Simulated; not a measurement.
# GaSb under uniaxial strain along [110], part 2 of 3

How do the gap, the valleys and the masses of GaSb change under stress along [110]? The cell was relaxed beforehand at this level; its volume lies 0.7 % over that of the starting entry.

DFT r2SCAN, spin-orbit coupling, plane waves, PAW; PAW set soft_1.

So far, gap on the ground-state mesh (eV): step 2 (tighter thresholds) 0.202; step 4 (band edges, strain +0 %) 0.202; step 6 (band edges, strain -0.5 %) 0.207; step 8 (band edges, strain +0.5 %) 0.166.

The database entry behind the starting cell differs from later determinations by our own check (about 0.4 % long), so it need not match the best structure at ambient conditions.

## Step 10: Band edges, strain -1 %

The input, input.yaml:

```yaml
crystal:
  lattice:
    - [-0.0161370979, 3.0519676701, 3.0782557581]
    - [3.0519676701, -0.0161370979, 3.0782557581]
    - [3.0358305722, 3.0358305722, 0.0]
  atoms:
    - { symbol: Ga, position: [0.0007165033, 0.0007165033, -0.0007165033] }
    - { symbol: Sb, position: [0.7492834967, 0.7492834967, 0.7507165033] }
kpoints:
  mp_grid: { grid: [8, 8, 8] }
hamiltonian:
  xc: r2scan
  pseudopotentials: { kind: paw_fr, paw: { folder: soft_1 } }
scf:
  occupations: { method: gaussian, width: 0.01 }
  n_extra_bands: 16
output:
  eigenvalues: true
  eigenstates:
    kpoints:
      - [0.0, 0.0, 0.0]
      - [-2.0546e-05, 0.003885886, 0.00386534]
      - [0.003885886, -2.0546e-05, 0.00386534]
      - [0.003919357, 0.003919357, 0.0]
      - [0.002733208, 0.002733208, 0.005466416]
      - [-0.002762265, 0.002762265, 0.0]
      - [0.002756875, 0.00551914, 0.002733208]
      - [-0.002785932, -2.3668e-05, 0.002733208]
      [... 204 more points cut here ...]
magnetization:
  noncollinear: true
  spin_orbit: true
checkpoint:
  read: start.run
  write: ck
  compress: false
  write_wavefunctions: false
  write_every: 100000
```

Started as:

```console
> dft run input.yaml --threads 8 --pin off --max-ram 16384MiB --backend cpu --events-out ev --progress --plain --runs-dir out
```

Numbers of over 12 decimals in the logs are rounded to 6 here.

Output:

```text
[...]
Crystal: 2 atoms, lattice volume = 57.343 Å³
Basis set: ecut = 500 eV, 1459 PW (Γ), exchange–correlation on 128×128×128 points (64 copies of the dense FFT grid, shifted against one another)
Bands: 44, of which v1, the nominal top of the filled ones, is band 28 counted from 1 (27 counted from 0)
Symmetry: 4 space group operations + 4 with time reversal
[...]
k-point 0: bands = [... 24 lower, 7.8000, 7.8000, 7.8663, 7.8663, 8.0756, 8.0756, 10.4619, 10.4619, ... 12 higher]
  k-point 1: bands = [... 24 lower, 7.1030, 7.1181, 7.5395, 7.5399, 8.9242, 8.9265, 10.8662, 10.8718, ... 12 higher]
  k-point 2: bands = [... 24 lower, 6.6347, 6.6414, 7.0524, 7.0528, 8.6756, 8.6794, 11.4168, 11.4231, ... 12 higher]
  k-point 94: bands = [... 24 lower, 4.8132, 4.8132, 5.0899, 5.0899, 8.7796, 8.7796, 9.1648, 9.1648, ... 12 higher]
[key lines of the parts left out:]
SCF converged after 3 iterations
Magnetization: |M| = 0.0000 μB,  M = (+0.0000, +0.0000, +0.0000) μB
Free energy (F): -10276.653018 eV
Fermi energy:    7.970928 eV
```

Run time: 37 s. Hardware: 8 threads of Arm Neoverse V2, shared host; peak memory 1.2 GiB; 4.9 min of CPU time.

Principal masses from central differences at 0.008 and 0.03 1/Å; none where several bands meet, where no mass tensor could be fitted or where the gap at the point is too small for a parabola; none for the valence maximum, since another band lies close below it and the curvature changes within a few kT or between the two step lengths. Band extrema:

| band | point | k1 | k2 | k3 | valleys in the zone | degeneracy | E - E_VBM (eV) | direct gap there (eV) | m1 (m_e) | m2 (m_e) | m3 (m_e) | DOS mass of one valley (m_e) | conductivity mass (m_e) | non-parabolicity (1/eV) |
| --- | --- | --- | --- | --- | --- | --- | --- | --- | --- | --- | --- | --- | --- | --- |
| conduction | Γ | 0 | 0 | 0 | 1 | 2 | 0.2093 | 0.2093 | 0.0164 | 0.018 | 0.0191 | 0.0178 | 0.0177 | 3.6 |
| conduction | L | 0 | 0.5 | 0 | 2 | 2 | 0.4943 | 1.738 | 0.0869 | 0.0902 | 1.69 | 0.237 | 0.129 | 0.51 |
| conduction | L | 0 | 0 | 0.5 | 2 | 2 | 0.3956 | 1.695 | 0.0871 | 0.0877 | 1.66 | 0.233 | 0.128 | 0.52 |
| valence | Γ | 0 | 0 | 0 | 1 | 2 | 0 | 0.2093 | - | - | - | - | - | - |

The gap is 0.209 eV, +8 meV against the first member of the series.

## Step 11: Cell, strain +1 %

The cell differs from the one that the last finished run ended in (c 4.293 → 4.380 Å, α 60.3 → 59.7°, β 60.3 → 59.7°; other edges change by under 0.2 %).

input.yaml, the sections that differ from step 10:

```yaml
crystal:
  lattice:
    - [0.0161370979, 3.0810233849, 3.0547352969]
    - [3.0810233849, 0.0161370979, 3.0547352969]
    - [3.0971604828, 3.0971604828, 0.0]
  atoms:
    - { symbol: Ga, position: [0.0, 0.0, 0.0] }
    - { symbol: Sb, position: [0.75, 0.75, 0.75] }
scf:
  occupations: { method: gaussian, width: 0.02 }
output:
  forces: true
  stress: true
  eigenvalues: true
relax:
  adjacent_minimum: "off"
  f_tol: 0.001
  max_steps: 60
# kpoints, hamiltonian, magnetization: as in step 10
# checkpoint: removed
```

Output:

```text
[...]
Crystal: 2 atoms, lattice volume = 57.994 Å³
Basis set: ecut = 500 eV, 1459 PW (Γ), exchange–correlation on 128×128×128 points (64 copies of the dense FFT grid, shifted against one another)
Bands: 36, of which v1, the nominal top of the filled ones, is band 28 counted from 1 (27 counted from 0)
[...]
k-point 94: bands = [... 24 lower, 4.6377, 4.6377, 4.9104, 4.9104, 8.5522, 8.5522, 8.9592, 8.9592, ... 4 higher]
--- Relaxed structure (4 steps of the walk, 4 accepted, 0 SCFs on fresh bases) ---
  F+E_penalty+E_count = -10276.65309541 eV   max|allowed force component| = 3.272e-4 eV/Å
  atoms:
    - { symbol: Ga, position: [-0.000699905, -0.000699905, 0.000699905] }
    - { symbol: Sb, position: [0.750700, 0.750700, 0.749300] }
[key lines of the parts left out:]
SCF converged after 2 iterations
Magnetization: |M| = 0.0000 μB,  M = (+0.0000, +0.0000, +0.0000) μB
Free energy (F): -10276.653095 eV
Fermi energy:    7.777066 eV
P = ⅓ Tr σ = -0.2900 GPa (-2.900 kbar)
```

Elapsed: 55 s, on 8 threads; peak memory 1.2 GiB; 7.1 min of CPU time.

With a free strain of -0.05 % and -0.38 %, built into this cell, the stress on the free axes is gone.

## Step 12: Band edges, strain +1 %

The input, input.yaml:

```yaml
crystal:
  lattice:
    - [0.0161370979, 3.0810233849, 3.0547352969]
    - [3.0810233849, 0.0161370979, 3.0547352969]
    - [3.0971604828, 3.0971604828, 0.0]
  atoms:
    - { symbol: Ga, position: [-0.0006999047, -0.0006999047, 0.0006999047] }
    - { symbol: Sb, position: [0.7506999047, 0.7506999047, 0.7493000953] }
kpoints:
  mp_grid: { grid: [8, 8, 8] }
hamiltonian:
  xc: r2scan
  pseudopotentials: { kind: paw_fr, paw: { folder: soft_1 } }
scf:
  occupations: { method: gaussian, width: 0.01 }
  n_extra_bands: 16
output:
  eigenvalues: true
  eigenstates:
    kpoints:
      - [0.0, 0.0, 0.0]
      - [2.0546e-05, 0.003922881, 0.003943427]
      - [0.003922881, 2.0546e-05, 0.003943427]
      - [0.00388941, 0.00388941, 0.0]
      - [0.002788424, 0.002788424, 0.005576848]
      - [-0.002759367, 0.002759367, 0.0]
      - [0.002764757, 0.005524124, 0.002788424]
      - [-0.0027357, 2.3668e-05, 0.002788424]
      [... 204 more points cut here ...]
magnetization:
  noncollinear: true
  spin_orbit: true
checkpoint:
  read: start.run
  write: ck
  compress: false
  write_wavefunctions: false
  write_every: 100000
```

Output:

```text
[...]
Crystal: 2 atoms, lattice volume = 57.994 Å³
Basis set: ecut = 500 eV, 1459 PW (Γ), exchange–correlation on 128×128×128 points (64 copies of the dense FFT grid, shifted against one another)
Bands: 44, of which v1, the nominal top of the filled ones, is band 28 counted from 1 (27 counted from 0)
Symmetry: 4 space group operations + 4 with time reversal
[...]
k-point 0: bands = [... 24 lower, 7.6567, 7.6567, 7.7095, 7.7095, 7.8446, 7.8446, 10.3199, 10.3199, ... 12 higher]
  k-point 1: bands = [... 24 lower, 6.9897, 7.0043, 7.4304, 7.4309, 8.7862, 8.7886, 10.7337, 10.7422, ... 12 higher]
  k-point 2: bands = [... 24 lower, 6.5406, 6.5469, 6.9598, 6.9603, 8.5813, 8.5851, 11.2802, 11.2879, ... 12 higher]
  k-point 94: bands = [... 24 lower, 4.6377, 4.6377, 4.9104, 4.9104, 8.5522, 8.5522, 8.9592, 8.9592, ... 12 higher]
[key lines of the parts left out:]
SCF converged after 3 iterations
Magnetization: |M| = 0.0000 μB,  M = (+0.0000, +0.0000, +0.0000) μB
Free energy (F): -10276.653095 eV
Fermi energy:    7.777065 eV
```

Elapsed: 39 s, on 8 threads; peak memory 1.2 GiB.

Principal masses from central differences at 0.008 and 0.03 1/Å; none where several bands meet, where no mass tensor could be fitted or where the gap at the point is too small for a parabola. Band extrema:

| band | point | k1 | k2 | k3 | valleys in the zone | degeneracy | E - E_VBM (eV) | direct gap there (eV) | m1 (m_e) | m2 (m_e) | m3 (m_e) | DOS mass of one valley (m_e) | conductivity mass (m_e) | non-parabolicity (1/eV) |
| --- | --- | --- | --- | --- | --- | --- | --- | --- | --- | --- | --- | --- | --- | --- |
| conduction | Γ | 0 | 0 | 0 | 1 | 2 | 0.1351 | 0.1351 | 0.0118 | 0.0129 | 0.0148 | 0.0131 | 0.0131 | 4.8 |
| conduction | L | 0 | 0.5 | 0 | 2 | 2 | 0.3769 | 1.645 | 0.0854 | 0.0881 | 1.66 | 0.232 | 0.127 | 0.53 |
| conduction | L | 0 | 0 | 0.5 | 2 | 2 | 0.4782 | 1.7 | 0.0876 | 0.0881 | 1.69 | 0.236 | 0.128 | 0.52 |
| valence | Γ | 0 | 0 | 0 | 1 | 2 | 0 | 0.1351 | - | - | - | - | - | - |

The gap is 0.135 eV, -67 meV against the first member of the series. An edge has no usable curvature at the listed point, so the true extremum may lie a little off it.

## Step 13: Cell, strain -1.5 %

The cell differs from the one that the last finished run ended in (c 4.380 → 4.272 Å, α 59.7 → 60.5°, β 59.7 → 60.5°; other edges change by under 0.2 %).

input.yaml, the sections that differ from step 12:

```yaml
crystal:
  lattice:
    - [-0.0239330709, 3.0444311654, 3.0847839286]
    - [3.0444311654, -0.0239330709, 3.0847839286]
    - [3.0204980946, 3.0204980946, 0.0]
  atoms:
    - { symbol: Ga, position: [0.0, 0.0, 0.0] }
    - { symbol: Sb, position: [0.75, 0.75, 0.75] }
scf:
  occupations: { method: gaussian, width: 0.02 }
output:
  forces: true
  stress: true
  eigenvalues: true
relax:
  adjacent_minimum: "off"
  f_tol: 0.001
  max_steps: 60
# kpoints, hamiltonian, magnetization: as in step 12
# checkpoint: removed
```

Output:

```text
[...]
Crystal: 2 atoms, lattice volume = 57.179 Å³
Basis set: ecut = 500 eV, 1447 PW (Γ), exchange–correlation on 128×128×128 points (64 copies of the dense FFT grid, shifted against one another)
Bands: 36, of which v1, the nominal top of the filled ones, is band 28 counted from 1 (27 counted from 0)
[...]
k-point 94: bands = [... 24 lower, 4.8467, 4.8467, 5.1518, 5.1518, 8.8205, 8.8205, 9.2391, 9.2391, ... 4 higher]
--- Relaxed structure (4 steps of the walk, 4 accepted, 0 SCFs on fresh bases) ---
  F+E_penalty+E_count = -10276.65093677 eV   max|allowed force component| = 5.530e-4 eV/Å
  atoms:
    - { symbol: Ga, position: [0.00106761, 0.00106761, -0.00106761] }
    - { symbol: Sb, position: [0.748932, 0.748932, 0.751068] }
[key lines of the parts left out:]
SCF converged after 2 iterations
Magnetization: |M| = 0.0000 μB,  M = (+0.0000, +0.0000, +0.0000) μB
Free energy (F): -10276.650937 eV
Fermi energy:    8.028090 eV
P = ⅓ Tr σ = 0.4654 GPa (4.654 kbar)
```

Elapsed: 54 s, on 8 threads; peak memory 1.2 GiB; 6.9 min of CPU time.

With a free strain of +0.06 % and +0.60 %, built into this cell, the stress on the free axes is gone.

## Step 14: Band edges, strain -1.5 %

The input, input.yaml:

```yaml
crystal:
  lattice:
    - [-0.0239330709, 3.0444311654, 3.0847839286]
    - [3.0444311654, -0.0239330709, 3.0847839286]
    - [3.0204980946, 3.0204980946, 0.0]
  atoms:
    - { symbol: Ga, position: [0.0010676133, 0.0010676133, -0.0010676133] }
    - { symbol: Sb, position: [0.7489323867, 0.7489323867, 0.7510676133] }
kpoints:
  mp_grid: { grid: [8, 8, 8] }
hamiltonian:
  xc: r2scan
  pseudopotentials: { kind: paw_fr, paw: { folder: soft_1 } }
scf:
  occupations: { method: gaussian, width: 0.01 }
  n_extra_bands: 16
output:
  eigenvalues: true
  eigenstates:
    kpoints:
      - [0.0, 0.0, 0.0]
      - [-3.0473e-05, 0.00387629, 0.003845818]
      - [0.00387629, -3.0473e-05, 0.003845818]
      - [0.003927669, 0.003927669, 0.0]
      - [0.002719404, 0.002719404, 0.005438807]
      - [-0.002762498, 0.002762498, 0.0]
      - [0.002755734, 0.005518232, 0.002719404]
      - [-0.002798829, -3.633e-05, 0.002719404]
      [... 204 more points cut here ...]
magnetization:
  noncollinear: true
  spin_orbit: true
checkpoint:
  read: start.run
  write: ck
  compress: false
  write_wavefunctions: false
  write_every: 100000
```

Output:

```text
[...]
Crystal: 2 atoms, lattice volume = 57.179 Å³
Basis set: ecut = 500 eV, 1447 PW (Γ), exchange–correlation on 128×128×128 points (64 copies of the dense FFT grid, shifted against one another)
Bands: 44, of which v1, the nominal top of the filled ones, is band 28 counted from 1 (27 counted from 0)
Symmetry: 4 space group operations + 4 with time reversal
[...]
k-point 0: bands = [... 24 lower, 7.8201, 7.8201, 7.9239, 7.9239, 8.1323, 8.1323, 10.4901, 10.4901, ... 12 higher]
  k-point 1: bands = [... 24 lower, 7.1284, 7.1511, 7.5677, 7.5679, 8.9570, 8.9603, 10.8889, 10.8959, ... 12 higher]
  k-point 2: bands = [... 24 lower, 6.6573, 6.6676, 7.0766, 7.0772, 8.6992, 8.7049, 11.4462, 11.4553, ... 12 higher]
  k-point 94: bands = [... 24 lower, 4.8467, 4.8467, 5.1518, 5.1518, 8.8205, 8.8205, 9.2391, 9.2391, ... 12 higher]
[key lines of the parts left out:]
SCF converged after 3 iterations
Magnetization: |M| = 0.0000 μB,  M = (+0.0000, +0.0000, +0.0000) μB
Free energy (F): -10276.650937 eV
Fermi energy:    8.028089 eV
```

Elapsed: 38 s, on 8 threads; peak memory 1.2 GiB.

Principal masses from central differences at 0.008 and 0.03 1/Å; none where several bands meet, where no mass tensor could be fitted or where the gap at the point is too small for a parabola; none for the valence maximum, since another band lies close below it and the curvature changes within a few kT or between the two step lengths. Band extrema:

| band | point | k1 | k2 | k3 | valleys in the zone | degeneracy | E - E_VBM (eV) | direct gap there (eV) | m1 (m_e) | m2 (m_e) | m3 (m_e) | DOS mass of one valley (m_e) | conductivity mass (m_e) | non-parabolicity (1/eV) |
| --- | --- | --- | --- | --- | --- | --- | --- | --- | --- | --- | --- | --- | --- | --- |
| conduction | Γ | 0 | 0 | 0 | 1 | 2 | 0.2083 | 0.2083 | 0.0167 | 0.019 | 0.0209 | 0.0188 | 0.0187 | 3.4 |
| conduction | L | 0 | 0.5 | 0 | 2 | 2 | 0.5025 | 1.749 | 0.0865 | 0.0917 | 1.7 | 0.238 | 0.13 | 0.51 |
| conduction | L | 0 | 0 | 0.5 | 2 | 2 | 0.3574 | 1.692 | 0.0867 | 0.0878 | 1.66 | 0.233 | 0.127 | 0.54 |
| valence | Γ | 0 | 0 | 0 | 1 | 2 | 0 | 0.2083 | - | - | - | - | - | - |

The gap is 0.208 eV, +7 meV against the first member of the series.

## Step 15: Cell, strain +1.5 %

The cell differs from the one that the last finished run ended in (c 4.272 → 4.402 Å, α 60.5 → 59.5°, β 60.5 → 59.5°; other edges change by under 0.2 %).

input.yaml, the sections that differ from step 14:

```yaml
crystal:
  lattice:
    - [0.0239330709, 3.0885598896, 3.0482071264]
    - [3.0885598896, 0.0239330709, 3.0482071264]
    - [3.1124929604, 3.1124929604, 0.0]
  atoms:
    - { symbol: Ga, position: [0.0, 0.0, 0.0] }
    - { symbol: Sb, position: [0.75, 0.75, 0.75] }
scf:
  occupations: { method: gaussian, width: 0.02 }
output:
  forces: true
  stress: true
  eigenvalues: true
relax:
  adjacent_minimum: "off"
  f_tol: 0.001
  max_steps: 60
# kpoints, hamiltonian, magnetization: as in step 14
# checkpoint: removed
```

Output:

```text
[...]
Crystal: 2 atoms, lattice volume = 58.151 Å³
Basis set: ecut = 500 eV, 1461 PW (Γ), exchange–correlation on 128×128×144 points (64 copies of the dense FFT grid, shifted against one another)
Bands: 36, of which v1, the nominal top of the filled ones, is band 28 counted from 1 (27 counted from 0)
[...]
k-point 94: bands = [... 24 lower, 4.5832, 4.5832, 4.8790, 4.8790, 8.4805, 8.4805, 8.9252, 8.9252, ... 4 higher]
--- Relaxed structure (4 steps of the walk, 4 accepted, 0 SCFs on fresh bases) ---
  F+E_penalty+E_count = -10276.65119729 eV   max|allowed force component| = 5.010e-4 eV/Å
  atoms:
    - { symbol: Ga, position: [-0.00103297, -0.00103297, 0.00103297] }
    - { symbol: Sb, position: [0.751033, 0.751033, 0.748967] }
[key lines of the parts left out:]
SCF converged after 2 iterations
Magnetization: |M| = 0.0000 μB,  M = (+0.0000, +0.0000, +0.0000) μB
Free energy (F): -10276.651197 eV
Fermi energy:    7.736844 eV
P = ⅓ Tr σ = -0.4231 GPa (-4.231 kbar)
```

Wall time 55 s (8 threads); peak memory 1.2 GiB.

With a free strain of -0.06 % and -0.60 %, built into this cell, the stress on the free axes is gone.

## Step 16: Band edges, strain +1.5 %

The input, input.yaml:

```yaml
crystal:
  lattice:
    - [0.0239330709, 3.0885598896, 3.0482071264]
    - [3.0885598896, 0.0239330709, 3.0482071264]
    - [3.1124929604, 3.1124929604, -1.0e-10]
  atoms:
    - { symbol: Ga, position: [-0.0010329746, -0.0010329746, 0.0010329746] }
    - { symbol: Sb, position: [0.7510329746, 0.7510329746, 0.7489670254] }
kpoints:
  mp_grid: { grid: [8, 8, 8] }
hamiltonian:
  xc: r2scan
  pseudopotentials: { kind: paw_fr, paw: { folder: soft_1 } }
scf:
  occupations: { method: gaussian, width: 0.01 }
  n_extra_bands: 16
output:
  eigenvalues: true
  eigenstates:
    kpoints:
      - [0.0, 0.0, 0.0]
      - [3.0473e-05, 0.003932477, 0.003962949]
      - [0.003932477, 3.0473e-05, 0.003962949]
      - [0.003881098, 0.003881098, 0.0]
      - [0.002802228, 0.002802228, 0.005604456]
      - [-0.002759134, 0.002759134, 0.0]
      - [0.002765898, 0.005525031, 0.002802228]
      - [-0.002722803, 3.633e-05, 0.002802228]
      [... 204 more points cut here ...]
magnetization:
  noncollinear: true
  spin_orbit: true
checkpoint:
  read: start.run
  write: ck
  compress: false
  write_wavefunctions: false
  write_every: 100000
```

Output:

```text
[...]
Crystal: 2 atoms, lattice volume = 58.151 Å³
Basis set: ecut = 500 eV, 1461 PW (Γ), exchange–correlation on 128×128×144 points (64 copies of the dense FFT grid, shifted against one another)
Bands: 44, of which v1, the nominal top of the filled ones, is band 28 counted from 1 (27 counted from 0)
Symmetry: 4 space group operations + 4 with time reversal
[...]
k-point 0: bands = [... 24 lower, 7.6092, 7.6092, 7.6812, 7.6812, 7.7925, 7.7925, 10.2815, 10.2815, ... 12 higher]
  k-point 1: bands = [... 24 lower, 6.9590, 6.9805, 7.4042, 7.4046, 8.7501, 8.7535, 10.6865, 10.6989, ... 12 higher]
  k-point 2: bands = [... 24 lower, 6.5164, 6.5256, 6.9378, 6.9385, 8.5574, 8.5629, 11.2397, 11.2516, ... 12 higher]
  k-point 94: bands = [... 24 lower, 4.5832, 4.5832, 4.8790, 4.8790, 8.4805, 8.4805, 8.9252, 8.9252, ... 12 higher]
[key lines of the parts left out:]
SCF converged after 3 iterations
Magnetization: |M| = 0.0000 μB,  M = (+0.0000, +0.0000, +0.0000) μB
Free energy (F): -10276.651197 eV
Fermi energy:    7.736844 eV
```

Run time: 39 s. Hardware: 8 threads; peak memory 1.3 GiB; 5.1 min of CPU time.

Principal masses from central differences at 0.008 and 0.03 1/Å; none where several bands meet, where no mass tensor could be fitted or where the gap at the point is too small for a parabola. Band extrema:

| band | point | k1 | k2 | k3 | valleys in the zone | degeneracy | E - E_VBM (eV) | direct gap there (eV) | m1 (m_e) | m2 (m_e) | m3 (m_e) | DOS mass of one valley (m_e) | conductivity mass (m_e) | non-parabolicity (1/eV) |
| --- | --- | --- | --- | --- | --- | --- | --- | --- | --- | --- | --- | --- | --- | --- |
| conduction | Γ | 0 | 0 | 0 | 1 | 2 | 0.1113 | 0.1113 | - | - | - | - | - | - |
| conduction | L | 0 | 0.5 | 0 | 2 | 2 | 0.3372 | 1.613 | 0.0843 | 0.0882 | 1.65 | 0.231 | 0.126 | 0.54 |
| conduction | L | 0 | 0 | 0.5 | 2 | 2 | 0.4883 | 1.699 | 0.0875 | 0.0883 | 1.7 | 0.236 | 0.129 | 0.52 |
| valence | Γ | 0 | 0 | 0 | 1 | 2 | 0 | 0.1113 | - | - | - | - | - | - |

The gap is 0.111 eV, -90 meV against the first member of the series. An edge has no usable curvature at the listed point, so the true extremum may lie a little off it.

(Continued in part 3 of 3.)

[Launcher and loader lines and one remark on files are left out of these logs.]

[Logs are printed without paths, hosts, clocks, repeated set-up lines and the standing remarks that a program may print on its own settings, such as how far it seeks lower states.]

[Hosts, paths, dates, database ids (printed as entryN), source tags and the programs' standing remarks are cut or masked in the printed files.]
